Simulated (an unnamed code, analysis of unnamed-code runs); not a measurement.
# V_K centre in BaF2: hyperfine coupling, PBE, part 2 of 2

Aim: the hyperfine coupling of the V_K centre in BaF2, to be set beside the measurement. Set-up: PBE, 96-site cell, PBE lattice, 420 eV, k: the single point 1/4 1/4 1/4 then 2x2x2 shifted 0.5 0.5 0.5, relaxed to 0.1 eV/A. The model is a cell of 96 host atoms. The isotropic coupling follows from the spin density at the nucleus, the nuclear g-factor and the total spin.

unnamed code; PBE, 96-site cell, PBE lattice, 420 eV, k: the single point 1/4 1/4 1/4 then 2x2x2 shifted 0.5 0.5 0.5, relaxed to 0.1 eV/A.

So far: The starting structure; Relaxation, charge +1.

## Step 2: Relaxation, charge +1 (continued)

Level of this step: plane-wave PAW DFT, PBE; relaxation of all atoms of a defect supercell (unnamed code).

Relaxation path:

| step | energy less that of the first step (eV) | largest force component (eV/Å) |
| --- | --- | --- |
| 1 | 0.0000 | 3.0841 |
| 2 | -0.9088 | 0.5137 |
| 3 | -0.9981 | 0.3662 |
| 4 | -1.2631 | 0.4440 |
| 5 | -1.4107 | 0.0516 |
| 6 | -1.4107 | 0.0508 |
| 7 | -1.0239 | 0.6297 |
| 8 | -1.4150 | 0.0297 |

Relaxation step 7 was tried and not accepted.

The run keeps the 4 symmetry operations that it works with, so distortions that break them were not tested.

The atoms that moved most (Å):

| atom | dx | dy | dz | length |
| --- | --- | --- | --- | --- |
| F6 | -0.587 | 0.000 | 0.000 | 0.587 |
| F12 | 0.587 | 0.000 | 0.000 | 0.587 |
| Ba85 | 0.002 | 0.005 | 0.005 | 0.007 |
| Ba2 | -0.002 | -0.005 | -0.005 | 0.007 |
| Ba50 | 0.002 | -0.005 | -0.005 | 0.007 |
| Ba37 | -0.002 | 0.005 | 0.005 | 0.007 |
| F95 | -0.002 | 0.003 | 0.003 | 0.005 |
| F53 | 0.002 | -0.003 | -0.003 | 0.005 |

Neighbours of the ideal centre at the end:

| atom | distance (Å) |
| --- | --- |
| F12 | 1.573 |
| F6 | 1.573 |
| Ba27 | 2.204 |
| Ba16 | 2.204 |
| F31 | 3.490 |
| F20 | 3.490 |
| F9 | 3.490 |
| F10 | 3.490 |
| F33 | 3.491 |
| F22 | 3.491 |
| F7 | 3.491 |
| F8 | 3.491 |

Among the bonds that opened: F6–F12 1.97 to 3.15 Å.

Read from the output:

* free energy: -242320.0154 eV
* smearing term TS: 0.03382 eV
* total moment: 1 μB
* integral of the absolute spin density: 1.046 μB
* spin contamination: 1.11e-4

The relaxation ends 15 meV an atom lower, with a largest force component of 0.030 eV/Å.

## Step 3: Contact spin densities

The relaxed structure is kept, and the final numbers are taken at the final level and k-points.

This step: plane-wave PAW DFT, PBE; single point of a defect supercell.

point/input.yaml reads:

```yaml
crystal:
  lattice:
    - [12.49198254, 0.0, 0.0]
    - [0.0, 12.49198254, 0.0]
    - [0.0, 0.0, 12.49198254]
  atoms:
    - { symbol: Ba, position: [0.000108364, -0.000111919, -0.000111919] }
    - { symbol: Ba, position: [-0.000152421, 0.249594564, 0.249594564] }
[... 3 atom lines left out ...]
    - { symbol: F, position: [0.124064951, 0.374985226, 0.374985226] }
    - { symbol: F, position: [0.375096645, 0.125097974, 0.374765233] }
    - { symbol: F, position: [0.375096645, 0.374765233, 0.125097974] }
    - { symbol: F, position: [0.124917465, 0.125142373, 0.374872101] }
    - { symbol: F, position: [0.124917465, 0.374872101, 0.125142373] }
[... 1 atom line left out ...]
    - { symbol: F, position: [0.375935049, 0.375014774, 0.375014774] }
[... 3 atom lines left out ...]
    - { symbol: Ba, position: [0.25, 0.250252025, 0.499747975] }
[... 3 atom lines left out ...]
    - { symbol: F, position: [0.375082535, 0.375127899, 0.624857627] }
[... 1 atom line left out ...]
    - { symbol: F, position: [0.124903355, 0.375234767, 0.624902026] }
[... 4 atom lines left out ...]
    - { symbol: Ba, position: [0.25, 0.499747975, 0.250252025] }
[... 3 atom lines left out ...]
    - { symbol: F, position: [0.375082535, 0.624857627, 0.375127899] }
[... 1 atom line left out ...]
    - { symbol: F, position: [0.124903355, 0.624902026, 0.375234767] }
[... 62 atom lines left out ...]
    - { symbol: F, position: [0.874884515, 0.875038136, 0.875038136] }
total_charge: 1
basis:
  ecutwfc: 420
  xc_grid: 2
hamiltonian:
  xc: pbe
kpoints:
  mp_grid: { grid: [2, 2, 2], shift: [0.5, 0.5, 0.5] }
magnetization:
  spin_polarized: true
  initial_magnetization: 1
  spin_locking: { lock_magnetization: hard }
scf:
  occupations: { method: fermi_dirac, width: 0.01 }
  max_iter: 120
output:
  forces: true
  efg: {}
  eigenvalues: true
checkpoint:
  read: "../relax.run"
```

On the command line:

```sh
$ dft run input.yaml --threads 4 --pin off --max-ram 7536MiB --backend cpu --events-out ev --progress --plain --runs-dir out
```

Numbers of over 12 decimals in the logs are rounded to 6 here.

Log:

```text
[...]
Ba: output.efg is read without spin–orbit coupling, which moves field gradients at and beside such atoms by some per cent and up to a factor of two; PAW files take it under magnetization.noncollinear and magnetization.spin_orbit
[...]
Crystal: 96 atoms, lattice volume = 1949.369 Å³
Basis set: ecut = 420 eV, 38089 PW (Γ), exchange–correlation on 180×180×180 points (8 copies of the dense FFT grid, shifted against one another)
Bands: 480, of which v1, the nominal top of the filled ones, is band 384 counted from 1 (383 counted from 0)
Symmetry: 4 space group operations
[...]
k-points: 3 of 8
[...]
Starting moments: Σ|m| = 1 μB on 96 of 96 sites; this step starts from the density that it was given
[...]
atom  16  Ba V_zz =    +0.182191   η = 0.8372   by run symmetry: allowed
[...]
atom  20  F  V_zz =    -0.017020   η = 0.3373   by run symmetry: allowed
[...]
atom  22  F  V_zz =    -0.017395   η = 0.3070   by run symmetry: allowed
[...]
atom  27  Ba V_zz =    +0.182191   η = 0.8372   by run symmetry: allowed
[...]
atom  31  F  V_zz =    -0.017020   η = 0.3373   by run symmetry: allowed
[...]
atom  33  F  V_zz =    -0.017395   η = 0.3070   by run symmetry: allowed
[...]
--- Band table (eV; the first three rows and the last of 6) ---
[...]
[... further k-points left out ...]
[key lines of the parts left out:]
SCF converged after 8 iterations
Magnetization: 1.0000 μB (384.0000 up, 383.0000 down)
Free energy (F): -242320.015326 eV
Fermi energy:    2.882079 (↑ 6.438578, ↓ 2.882079) eV
```

Run time: 7.3 min. Hardware: 4 threads of Arm Neoverse V2, shared host; peak memory 6.7 GiB.

The column dr2 measures how far the density is from self-consistency, as an energy; F and HF (Harris–Foulkes) agree once it is small.

This step gave:

```
free energy                           : -242320.0153 eV
smearing term TS                      : 0.03388 eV
total moment                          : 1.000 μB
integral of the absolute spin density : 1.046 μB
spin contamination                    : 1.11e-4
```

The atoms' spheres hold 1.01 of the 1 μB, none over 0.02 μB.

Contact couplings A = (2/3) μ0 ge μB gN μN ρs / (2S h), for each element's most abundant magnetic isotope:

| atom | isotope | distance from the centre (Å) | contact spin density (e/Å³) | A (MHz) |
| --- | --- | --- | --- | --- |
| F54 | 19F | 4.69 | 0.00650 | 4.1 |
| F60 | 19F | 4.69 | 0.00650 | 4.1 |
| F6 | 19F | 1.57 | 0.00560 | 3.5 |
| F12 | 19F | 1.57 | 0.00560 | 3.5 |
| F55 | 19F | 5.63 | 0.00534 | 3.3 |
| F56 | 19F | 5.63 | 0.00534 | 3.3 |
| F70 | 19F | 5.63 | 0.00534 | 3.3 |
| F81 | 19F | 5.63 | 0.00534 | 3.3 |
| F57 | 19F | 5.63 | 0.00533 | 3.3 |
| F58 | 19F | 5.63 | 0.00533 | 3.3 |

## Step 4: Results

- 19F of the F2- molecule, contact part: 3.5 MHz
- integral of the absolute spin density: 1.05 μB
- time of the whole chain: 20 min on 4 threads

**Reading.** 19F of the F2- molecule, contact part: computed 3.5 MHz, measured 753.9 MHz; 750.4 MHz (100 %) below the measurement. The spin is not held on one site here (at most 0.02 μB on an atom), so the state computed is not the localised centre that was measured. Semilocal functionals spread the hole over the crystal through their self-interaction error; enough exact exchange binds it in the molecule. Only the isotropic (Fermi contact) part is computed, with core polarisation; no vibrational averaging.

[Logs are printed without paths, hosts, clocks, repeated set-up lines and the standing remarks that a program may print on its own settings, such as how far it seeks lower states.]

[Hosts, paths, dates, database ids (printed as entryN), source tags and the programs' standing remarks are cut or masked in the printed files.]

[For some hosts the program warned that the k-mesh of the response run may be too coarse for force constants and the static dielectric constant; such warnings are not shown here.]
